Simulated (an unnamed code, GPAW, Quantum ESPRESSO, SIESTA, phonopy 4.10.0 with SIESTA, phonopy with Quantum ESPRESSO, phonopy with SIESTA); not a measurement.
# Sn (I4_1/amd): phonons from several programs, part 2 of 2

Wanted: supercells of Sn (I4_1/amd) of one size, with several sources of forces.

Quantum ESPRESSO 7.5; DFT LDA, plane waves, GBRV ultrasoft pseudopotentials (first level; the others are named where they enter).

So far, highest frequency (cm⁻¹): step 5 (force constants by phonopy, Quantum ESPRESSO LDA (own cell)) 151.

## 8. Relaxing the cell, SIESTA LDA DZP

A level has its own equilibrium cell, which is sought here; levels that aren't relaxed below take the first one's cell. Strictly confined atomic orbitals (DZP) keep the basis small; forces then carry an error of the basis and a ripple from the real-space grid.

This step: DFT LDA, numerical atomic orbitals (DZP), PseudoDojo norm-conserving pseudopotentials converted to PSML (SIESTA 5.4.2).

Contents of relax.py:

```python
import os
import numpy as np
from ase.io import read, write
from ase.units import Rydberg
from ase.calculators.siesta import Siesta
from ase.calculators.siesta.parameters import Species
from ase.constraints import FixSymmetry
from ase.optimize import BFGS
from ase.filters import FrechetCellFilter

def calculator(label):
    return Siesta(label='siesta', directory=label, command='mpirun -n 4 siesta < PREFIX.fdf > PREFIX.out', xc='PW92', basis_set='DZP',
                  energy_shift=0.005 * Rydberg, mesh_cutoff=800 * Rydberg, spin='non-polarized', pseudo_path=os.path.abspath('pseudo'), symlink_pseudos=True,
                  species=[Species(symbol=e, basis_set='DZP', pseudopotential=e + '.psml') for e in ['Sn']],
                  fdf_arguments={'kgrid.MonkhorstPack': ['16 0 0 0.0', '0 16 0 0.0', '0 0 16 0.0'], 'SCF.DM.Tolerance': 1e-6, 'MaxSCFIterations': 200, 'SCF.MustConverge': True,
                                 'ElectronicTemperature': '0.1 eV', 'SCF.Mixer.Weight': 0.2, 'SCF.Mixer.History': 8, 'Diag.ParallelOverK': True,
                                 'Grid.CellSampling': ['0.5 0.5 0.0', '0.5 0.0 0.5', '0.0 0.5 0.5']})

atoms = read('POSCAR')
atoms.set_constraint(FixSymmetry(atoms, symprec=1e-3))
atoms.calc = calculator('relax')
opt = BFGS(FrechetCellFilter(atoms), trajectory='relax.traj')
if not opt.run(fmax=0.002, steps=80):
    raise RuntimeError('relaxation not converged')
print('cell', atoms.cell.cellpar().round(4), 'volume per atom', round(atoms.get_volume() / len(atoms), 4))
```

Contents of POSCAR:

```
Sn
 1.0000000000000000
    -2.8650392999999998    2.8650392999999990    1.5555331000000001
     2.8650392999999998   -2.8650392999999985    1.5555330999999997
     2.8650393000000007    2.8650392999999990   -1.5555330999999997
 Sn 
   2
Direct
  0.7500000000000001  0.2500000000000000  0.4999999999999999
 -0.0000000000000000  0.0000000000000000  0.0000000000000000
```

Command:

```bash
$ python relax.py
```

The log of the run:

```text
[clock times left out]
Step          Energy          fmax
BFGS:    0    -4275.477017        0.434773
BFGS:    1    -4275.483860        0.334208
BFGS:    2    -4275.493680        0.029022
[...]
BFGS:    6    -4275.493764        0.005057
BFGS:    7    -4275.493766        0.000903
cell [  4.402    4.402    4.402   97.3347  97.3347 138.1308] volume per atom 26.5874
```

Hardware: 4 MPI ranks of Intel Xeon at 2.70GHz, shared host.

Relaxation path:

```
step  energy less that of the first step (eV)  volume (Å³)
   1                                   0.0000        51.07
   2                                  -0.0068        51.54
   3                                  -0.0167        53.07
   4                                  -0.0167        53.16
   5                                  -0.0167        53.18
   6                                  -0.0167        53.20
   7                                  -0.0167        53.19
   8                                  -0.0167        53.17
```

```csv
"conventional cell, symmetrised",before,after,change
a (Å),5.730,5.814,+1.5 %
b (Å),5.730,5.814,+1.5 %
c (Å),3.111,3.146,+1.1 %
volume (Å³/atom),25.54,26.59,+4.1 %
```

Final coordinates:

```
Sn
1.0
    -2.90723    2.90723    1.57285
     2.90723   -2.90723    1.57285
     2.90723    2.90723   -1.57285
Sn
2
Cartesian
  0.0000 2.9072 0.7864
  0.0000 0.0000 0.0000
```

Numbers from this step:

| Property | Result |
| --- | --- |
| volume per atom | 26.59 Å³ |

Its volume is 4.1 % above that of the first level, more than one functional should allow: the basis or the potentials of one of the two are at fault.

## 9. Displaced cells, SIESTA LDA DZP (own cell)

Contents of forces.py:

```python
import os
import numpy as np
from ase.io import read, write
from ase.units import Rydberg
from ase.calculators.siesta import Siesta
from ase.calculators.siesta.parameters import Species
from glob import glob

def calculator(label):
    return Siesta(label='siesta', directory=label, command='mpirun -n 4 siesta < PREFIX.fdf > PREFIX.out', xc='PW92', basis_set='DZP',
                  energy_shift=0.005 * Rydberg, mesh_cutoff=800 * Rydberg, spin='non-polarized', pseudo_path=os.path.abspath('pseudo'), symlink_pseudos=True,
                  species=[Species(symbol=e, basis_set='DZP', pseudopotential=e + '.psml') for e in ['Sn']],
                  fdf_arguments={'kgrid.MonkhorstPack': ['7 0 0 0.0', '0 7 0 0.0', '0 0 7 0.0'], 'SCF.DM.Tolerance': 1e-6, 'MaxSCFIterations': 200, 'SCF.MustConverge': True,
                                 'ElectronicTemperature': '0.1 eV', 'SCF.Mixer.Weight': 0.2, 'SCF.Mixer.History': 8, 'Diag.ParallelOverK': True,
                                 'Grid.CellSampling': ['0.5 0.5 0.0', '0.5 0.0 0.5', '0.0 0.5 0.5']})

forces = []
for name in sorted(glob('POSCAR-*')):
    atoms = read(name, format='vasp')
    atoms.calc = calculator(name.replace('POSCAR', 'disp'))
    forces.append(atoms.get_forces())
    print(name, 'energy', round(atoms.get_potential_energy(), 6), 'eV  largest force', round(float(abs(forces[-1]).max()), 5), 'eV/A', flush=True)
np.save('forces.npy', np.array(forces))
```

Contents of POSCAR:

```
Sn
 1.0000000000000000
    -2.9072273000000006    2.9072273000000042    1.5728512000000003
     2.9072273000000002   -2.9072273000000033    1.5728511999999986
     2.9072272999999997    2.9072273000000028   -1.5728511999999990
 Sn 
   2
Direct
  0.7500000000000000  0.2499999999999999  0.5000000000000000
  0.0000000000000000  0.0000000000000000  0.0000000000000000
```

Contents of displace.py:

```python
import phonopy
from phonopy.interface.calculator import read_crystal_structure, write_supercells_with_displacements

cell, info = read_crystal_structure('POSCAR', interface_mode='vasp')
ph = phonopy.Phonopy(cell, supercell_matrix=[2, 2, 2], primitive_matrix='P')
ph.generate_displacements(distance=0.02)
write_supercells_with_displacements('vasp', ph.supercell, ph.supercells_with_displacements)
ph.save('phonopy_disp.yaml')
print(len(ph.supercells_with_displacements), 'displaced supercells of', len(ph.supercell), 'atoms')
```

Command:

```bash
$ python displace.py
$ python forces.py
```

The log of the run:

```text
POSCAR-001 energy -34203.645652 eV  largest force 0.05849 eV/A
```

Worked out from the results:

- net force left over, by displaced cell: 2.00e-5 eV/Å

The largest force component is 0.058 eV/Å.

## 10. Force constants by phonopy, SIESTA LDA DZP (own cell)

Contents of phonons.py:

```python
import numpy as np
import phonopy

ph = phonopy.load('phonopy_disp.yaml', produce_fc=False, is_nac=False)
f = np.load('forces.npy')
ph.forces = f - f.mean(axis=1, keepdims=True)
ph.produce_force_constants()
ph.symmetrize_force_constants()
ph.run_mesh([2, 2, 2], is_gamma_center=True)
for q, w, x in zip(ph.mesh.qpoints, ph.mesh.weights, ph.mesh.frequencies):
    print('q', np.round(q, 4), 'weight', w, 'THz', np.round(x, 3))
ph.run_mesh([15, 15, 15], is_gamma_center=True)
ph.run_thermal_properties(temperatures=[100, 300], cutoff_frequency=0.05)
for t, F, S, C in zip(*ph.thermal_properties.thermal_properties):
    print(f'T {t:.0f} K  F {F:.3f} kJ/mol  S {S:.3f} J/K/mol  Cv {C:.3f} J/K/mol')
```

Command:

```bash
$ python phonons.py
```

The log of the run:

```text
q [0. 0. 0.] weight 1 THz [-0.     0.     0.     1.47   4.132  4.132]
q [-0.5  0.   0. ] weight 4 THz [1.023 2.258 2.335 3.542 3.763 4.006]
q [ 0.5 -0.5  0. ] weight 2 THz [0.999 0.999 3.264 3.264 3.305 3.305]
q [ 0.5 -0.5 -0.5] weight 1 THz [0.57  0.57  1.483 1.483 4.342 4.342]
T 100 K  F 0.804 kJ/mol  S 49.215 J/K/mol  Cv 43.133 J/K/mol
T 300 K  F -15.030 kJ/mol  S 100.833 J/K/mol  Cv 49.035 J/K/mol
```

Worked out from the results:

| Property | Result |
| --- | --- |
| mean frequency | 86.5 cm⁻¹ |
| Debye temperature (second moment) | 176 K |
| logarithmic mean frequency | 75.7 cm⁻¹ |
| highest optical zone-centre mode (no LO-TO term) | 137.8 cm⁻¹ |
| lowest optical zone-centre mode | 49.02 cm⁻¹ |
| lowest mode on the q mesh (acoustic ones at the zone centre apart) | 19.01 cm⁻¹ |
| zero-point energy per atom | 16.08 meV |
| heat capacity at 300 K | 24.52 J/(mol atoms K) |
| vibrational entropy at 300 K | 50.44 J/(mol atoms K) |

No LO-TO term; unit eigenvectors of the mass-weighted matrix. Modes at Γ:

```csv
mode,frequency (cm⁻¹)
1,0.0
2,0.0
3,0.0
4,49.0
5,137.8
6,137.8
```

Displacements in mode 4 (49.0 cm⁻¹), the largest set to 1:
```
Sn1  0.00  0.00  1.00
Sn2  0.00  0.00 -1.00
```

Displacements in mode 5 (137.8 cm⁻¹), the largest set to 1:
```
Sn1  0.00  1.00  0.00
Sn2  0.00 -1.00  0.00
```

Frequencies (cm⁻¹) at each irreducible wavevector; negative means imaginary. Frequencies by wavevector:

```
q (fractions)  star  mode 1  mode 2  mode 3  mode 4  mode 5  mode 6
        0 0 0     1       0       0       0   49.02   137.8   137.8
     -0.5 0 0     4   34.11   75.32    77.9   118.2   125.5   133.6
   0.5 -0.5 0     2   33.33   33.33   108.9   108.9   110.2   110.2
0.5 -0.5 -0.5     1   19.01   19.01   49.47   49.47   144.8   144.8
```

Phonopy, no LO-TO term. The phonon branches at the labelled points (cm⁻¹):

```
     point  branch 1  branch 2  branch 3  branch 4  branch 5  branch 6
         Γ         0         0         0        49       138       138
   halfway        22        28        64        72       131       132
         X        33        33       109       109       110       110
   halfway        35        35        68        68       136       136
         M        19        19        50        50       145       145
   halfway        29        33        45       103       107       145
         Γ         0         0         0        49       138       138
   halfway        11        11        91        94       131       131
         Z        14        14        95       103       134       134
jump to Z0        14        14        95       103       134       134
   halfway        17        17        67        75       142       142
         M        19        19        50        50       145       145
 jump to X        33        33       109       109       110       110
   halfway        60        60       104       104       118       118
         P        69        69       100       100       130       130
   halfway        50        77        83       117       122       135
         N        34        75        78       118       126       134
   halfway        24        43        74        90       127       136
         Γ         0         0         0        49       138       138
```

The phonon branches as a text plot (rows in cm⁻¹; labels by their first letter):

```
    142 |          ********              ****
    136 |***      *   *    ******      **            ************
    130 |  **    *     *         ******            **        *
    124 |    *  *         *                      **  * ******
    118 |     **        *                      **     ****
    112 |     *          *           *       **      *    *
    106 |     **                   ****      ****   *      *
    100 |                         *   **         ****
     94 |    *          **             **
     88 |    *  *                *                   *    * *
     82 |                 *      *      *             *  * * *
     76 |   *    *     *        *        *           ****   *
     70 |                      *                  ***    *
     64 |  *      *   *         *        **      *  *     *  **
     58 | *                *  *           **   **    *     *   *
     52 |* *       ***      ** *           **                   *
     45 |             ****                    *       *     * *
     39 |                 *                  *         *
     33 | * *******   ****    *                         ***  *
     27 |  ***     *  *  ***                               *   *
     21 |  *        **    *                **               ***
     15 | *                ***    *********                   ***
      9 |**                **   **                             **
      3 |*                  ****                                *
         Γ    X     M        Γ       Z|Z   M|X      P   N       Γ
```

Harmonic thermodynamic functions per atom, summed by phonopy over a mesh off the zone centre; melting is ignored. Thermodynamic functions:

| T (K) | F_vib (meV/atom) | S (J/mol-atom/K) | C_V (J/mol-atom/K) |
| --- | --- | --- | --- |
| 0 | 16.08 | 0 | 0 |
| 50 | 13.74 | 11.61 | 15.24 |
| 100 | 4.15 | 24.62 | 21.57 |
| 200 | -30.45 | 40.59 | 24.01 |
| 300 | -77.94 | 50.44 | 24.52 |
| 400 | -134.1 | 57.52 | 24.7 |
| 500 | -196.6 | 63.04 | 24.79 |
| 600 | -264.4 | 67.57 | 24.84 |
| 700 | -336.5 | 71.4 | 24.86 |
| 800 | -412.2 | 74.72 | 24.88 |
| 900 | -491.2 | 77.65 | 24.9 |
| 1000 | -573.1 | 80.28 | 24.91 |

The highest mode goes from 151 cm⁻¹ in the first level to 146 cm⁻¹, in a cell 4.1 % larger, which alone would push it that way.

## 11. The two compared: Quantum ESPRESSO LDA GBRV ultrasoft 40 (own cell) and SIESTA LDA DZP (own cell)

Modes are matched by rank at each shared wavevector, so modes of unlike symmetry can be paired where their order differs.

Numbers from this step:

```
root-mean-square difference             : 5.54 cm⁻¹
largest difference                      : 8.7 cm⁻¹
root-mean-square difference on the path : 5 cm⁻¹
largest difference on the path          : 8.8 cm⁻¹
```

The 12 of 21 modes that differ most. Frequencies side by side:

```csv
q (reciprocal lattice),mode,Quantum ESPRESSO LDA GBRV ultrasoft 40 (own cell) (cm⁻¹),SIESTA LDA DZP (own cell) (cm⁻¹)
0 0 0,5,142.8,137.8
0 0 0,6,142.8,137.8
-0.5 0 0,1,40.02,34.11
-0.5 0 0,6,141.4,133.6
0.5 -0.5 0,5,119,110.2
0.5 -0.5 0,6,119,110.2
0.5 -0.5 -0.5,1,25.71,19.01
0.5 -0.5 -0.5,2,25.71,19.01
0.5 -0.5 -0.5,3,43.19,49.47
0.5 -0.5 -0.5,4,43.19,49.47
0.5 -0.5 -0.5,5,150,144.8
0.5 -0.5 -0.5,6,150,144.8
```

Lines: Quantum ESPRESSO LDA GBRV ultrasoft 40 (own cell). Phonon branches along the path, in cm⁻¹:

| point | branch 1 | branch 2 | branch 3 | branch 4 | branch 5 | branch 6 |
| --- | --- | --- | --- | --- | --- | --- |
| Γ | 0 | 0 | 0 | 47 | 143 | 143 |
| halfway | 20 | 23 | 70 | 75 | 136 | 139 |
| X | 30 | 30 | 113 | 113 | 119 | 119 |
| halfway | 30 | 30 | 73 | 73 | 142 | 142 |
| M | 26 | 26 | 43 | 43 | 150 | 150 |
| halfway | 25 | 40 | 42 | 109 | 112 | 151 |
| Γ | 0 | 0 | 0 | 47 | 143 | 143 |
| halfway | 13 | 13 | 91 | 96 | 138 | 138 |
| Z | 20 | 20 | 97 | 101 | 141 | 141 |
| Z0 | 20 | 20 | 97 | 101 | 141 | 141 |
| halfway | 24 | 24 | 65 | 71 | 147 | 147 |
| M | 26 | 26 | 43 | 43 | 150 | 150 |
| X | 30 | 30 | 113 | 113 | 119 | 119 |
| halfway | 62 | 62 | 111 | 111 | 125 | 125 |
| P | 74 | 74 | 108 | 108 | 136 | 136 |
| halfway | 56 | 80 | 89 | 123 | 126 | 141 |
| N | 40 | 80 | 81 | 122 | 130 | 141 |
| halfway | 28 | 45 | 75 | 92 | 132 | 142 |
| Γ | 0 | 0 | 0 | 47 | 143 | 143 |

The same for SIESTA LDA DZP (own cell):

```csv
point,branch 1,branch 2,branch 3,branch 4,branch 5,branch 6
Γ,0,0,0,49,138,138
X,33,33,109,109,110,110
M,19,19,50,50,145,145
Γ,0,0,0,49,138,138
Z,14,14,95,103,134,134
Z0,14,14,95,103,134,134
M,19,19,50,50,145,145
X,33,33,109,109,110,110
P,69,69,100,100,130,130
N,34,75,78,118,126,134
Γ,0,0,0,49,138,138
```

The first set of phonon branches as a text plot (rows in cm⁻¹; labels by their first letter):

```
    148 |          ********              ***
    142 |***     **   *    ******     ***            ************
    136 |  **          *         *****             **       **
    129 |    *  *         *                      **  * *****
    123 |     **        *                     ***     ***
    117 |     *          *                  **       *   **
    110 |     **                    **      *********      *
    104 |                         ** **             *
     98 |    *  *       **        *    *             *
     91 |                              *                    *
     85 |              *  *      *      *             *  *** *
     79 |   *    *              **       *           ****
     72 |             *                  *        ***    *  *
     66 |  *      *            **                *        *  **
     60 |  *               *  *           *     *    *     *
     54 | *        *           *          *    *      *        *
     47 |*           *      **             *                *   *
     41 |           ******                    *        ***    *
     35 | *           ** **   *              *            ** *
     28 |   *************  *               **               *  *
     22 |  **            **           *****                  **
     16 | **               ***    ****                        ***
      9 |**                **  ***                             **
      3 |*                  ***                                 *
         Γ    X     M        Γ         Z    X       P   N       Γ
```

Differences on the mesh leave out the acoustic modes at Γ and count each listed wavevector once.

The largest difference on the solved modes is 8.7 cm⁻¹, 5.8 % of the first level's highest frequency, between 119 and 110 cm⁻¹ as paired by rank.

## 12. All levels side by side

Results are set side by side.

No LO-TO term in any row. Ladder, by row:

| level | volume (Å³/atom) | highest (cm⁻¹) | mean of the real modes (cm⁻¹) | deepest imaginary point, path included (cm⁻¹; 0: none) | zero-point energy (eV/cell) | supercell |
| --- | --- | --- | --- | --- | --- | --- |
| Quantum ESPRESSO LDA GBRV ultrasoft 40 (own cell) | 25.54 | 151.3 | 90.3 | 0 | 0.03358 | 2x2x2 |
| SIESTA LDA DZP (own cell) | 26.59 | 145.5 | 86.5 | 0 | 0.03216 | 2x2x2 |

The highest mode spans 145.5 to 151.3 cm⁻¹ over the rows.

## 13. What came out

* space group after relaxation: I4_1/amd
* highest optical zone-centre mode (no LO-TO term) (first level): 142.8 cm⁻¹
* lowest mode on the q mesh (acoustic ones at the zone centre apart) (first level): 25.7 cm⁻¹
* zero-point energy per atom (first level): 16.8 meV
* heat capacity at 300 K (first level): 24.5 J/(mol atoms K)
* highest frequency, Quantum ESPRESSO LDA GBRV ultrasoft 40 (own cell): 151.3 cm⁻¹
* highest frequency, SIESTA LDA DZP (own cell): 145.5 cm⁻¹

What this shows: Each in its own relaxed cell, SIESTA LDA DZP misses Quantum ESPRESSO LDA GBRV ultrasoft 40 by 3.7 % of its highest frequency (root mean square). With Quantum ESPRESSO LDA, Sn is stable on the wavevectors solved, and its spectrum reaches 151 cm⁻¹. The levels ran on unlike k meshes (6×6×6 and 7×7×7), which enters the differences in a metal. Where modes are paired by rank, a crossing of modes can hide larger changes than these shares show. No phonons were obtained from GPAW LDA. These are harmonic frequencies at zero temperature: anharmonic shifts and linewidths and thermal expansion are left out. In a metal the frequencies hang on the k mesh and the smearing, most of all near Kohn anomalies. The unnamed code's run uses PAW files made for PBE under another functional. The q mesh stands for a supercell only 8.7 Å across, so branches between the solved wavevectors are rough. The structure comes from a database and need not be the phase that is stable at ambient conditions. The electrons are smeared by 0.1 eV in the forces, which acts like an electron temperature; in a metal or semimetal, modes can move by several per cent with it and with the k mesh.

[Host names and launcher messages were left out of these logs when they were recorded.]

[Logs are printed without paths, hosts, clocks, repeated set-up lines and the standing remarks that a program may print on its own settings, such as how far it seeks lower states.]

[Hosts, paths, dates, database ids (printed as entryN), source tags and the programs' standing remarks are cut or masked in the printed files.]
